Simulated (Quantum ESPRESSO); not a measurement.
Computed results, one entry a study.

```json
{"subject": "Bands by layer and vacuum level of monolayer InSe, strain +5 %", "lattice_ang": [[4.2, 0.0, 0.0], [-2.1, 3.6373, 0.0], [0.0, 0.0, 20.3577]], "atoms": [["Se", 0.3333, 0.6667, 0.6246], ["In", 0.6667, 0.3333, 0.568], ["In", 0.6667, 0.3333, 0.432], ["Se", 0.3333, 0.6667, 0.3755]], "method": "DFT, PBEsol, plane waves, ultrasoft GBRV pseudopotentials, scalar-relativistic", "program": "Quantum ESPRESSO 7.5", "settings_of_one_run": "cutoff 544.2 eV, 6×6×1 k-mesh, fd occupations, smearing width 0.02 eV, gbrv-pbesol-1.5, 28 bands, spectral half width 0.05 eV, supercell matrix ([1, 0, 0], [0, 1, 0], [0, 0, 1]), primitive lattice ([4.2, 0.0, 0.0], [-2.1, 3.637305, 0.0], [0.0, 0.0, 20.357711]) Å, weights of the smooth orbitals' plane-wave coefficients, renormalised", "notes": "Spin–orbit coupling is left out, which matters for the heavy atoms here. The affinity uses the Kohn–Sham gap, which is too small, so the true affinity is lower and the true ionisation potential usually higher.", "results": {"ionisation_potential": "5.74 eV", "electron_affinity_kohn_sham": "4.99 eV"}}
```

Measured cost of this study's runs, whether or not they are used above (InSe, 4 atoms, cutoff 544.2 eV), on shared hosts:

| program | run | level | k-mesh | hardware | wall time |
| --- | --- | --- | --- | --- | --- |
| Quantum ESPRESSO's pw.x | relaxation of atoms | PBEsol+D3(BJ) | 6×6×1 | 4 MPI ranks of AMD EPYC 9R14 (Zen 4) | 1.8 min |
| Quantum ESPRESSO's pw.x | SCF | PBEsol | 6×6×1 | 4 MPI ranks of AMD EPYC 9R14 (Zen 4) | 18 s |
| Quantum ESPRESSO's pp.x and average.x | post-processing | PBEsol | 6×6×1 | 1 thread of AMD EPYC 9R14 (Zen 4) | 3.5 s |
| Quantum ESPRESSO's pw.x | bands at fixed density | PBEsol | – | 4 MPI ranks of AMD EPYC 9R14 (Zen 4) | 39 s |

Each time is that of one step. Some steps read the files of earlier runs, which need not all be listed here.

[Logs are printed without paths, hosts, clocks, repeated set-up lines and the standing remarks that a program may print on its own settings, such as how far it seeks lower states.]

[Hosts, paths, dates, database ids (printed as entryN), source tags and the programs' standing remarks are cut or masked in the printed files.]

[Maps of the electrostatic potential energy from the unnamed code leave out the sawtooth potential of an applied field or a dipole correction, so their vacuum need not be flat; work functions include it.]
